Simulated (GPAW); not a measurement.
**As K-edge XANES of As on a P site in NbPS**

The cell holds 24 atoms: 8 Nb, 8 S, 1 As and 7 P. Cell: a = 6.620 Å, b = 6.876 Å, c = 9.406 Å, α = 79.5°, β = 75.5°, γ = 105.1°. It derives from NbPS. As on a P site, neutral, in a 24-site supercell of NbPS, atoms relaxed.

- method: X-ray absorption from dipole matrix elements to empty bands, plane-wave PAW LDA (and 2 further levels or steps)
- program: GPAW 26.7.0
- settings of one run: absorber element As, edge K, core hole XCH, cutoff 400 eV, 3×2×2 k-mesh, smearing width 0.1 eV, charge keyword -1 e, hole distance 6.62 Å, k mesh spectrum 3×3×2, empty bands 221, core width tabulated 2.14 eV
- cost: 7 runs, 31 min in all on 4 MPI ranks of Arm Neoverse V1, shared host (the runs of this entry)
- notes: The script folds with a Gaussian, whereas the core hole’s own line is a Lorentzian, so the onset is too steep and the first peak too high. The mesh is coarse (0.36 Å⁻¹ between points), so small maxima may be mesh ripples.
- absorber and edge: As K, atom 17 of the ground-state input (counted from 1)
- surroundings: 1 P at 2.31 Å, 1 P at 2.51 Å and 4 Nb at 2.64 Å (6-fold; the defect atom itself)
- highest intensity below 24 eV: 3.0 eV above the zero, height 1.74

The As K edge of atom 17, with 1 P at 2.31 Å, 1 P at 2.51 Å and 4 Nb at 2.64 Å (6-fold; the defect atom itself), has its highest intensity of the first 24 eV at 3.0 eV above the zero, 1.7 times the mean level of the first 20 eV (Gaussian full width 2.14 eV up to 4 eV, rising linearly to 3.5 eV at 25 eV). The P K spectra of the 2 sites differ in shape by up to 6 % r.m.s. after the best shift, and their zeros spread over 0.07 eV.

[Hosts, paths, dates, database ids (printed as entryN), source tags and the programs' standing remarks are cut or masked in the printed files.]

[Lists of maxima count a maximum above −3 eV only where it reaches 4 % of the highest in the window and stands out from its surroundings by 2 % of it (1.5 % where it reaches 55 %); shoulders and weaker maxima are passed over, and of the rest the first, up to two pre-edge ones and the few strongest are named.]
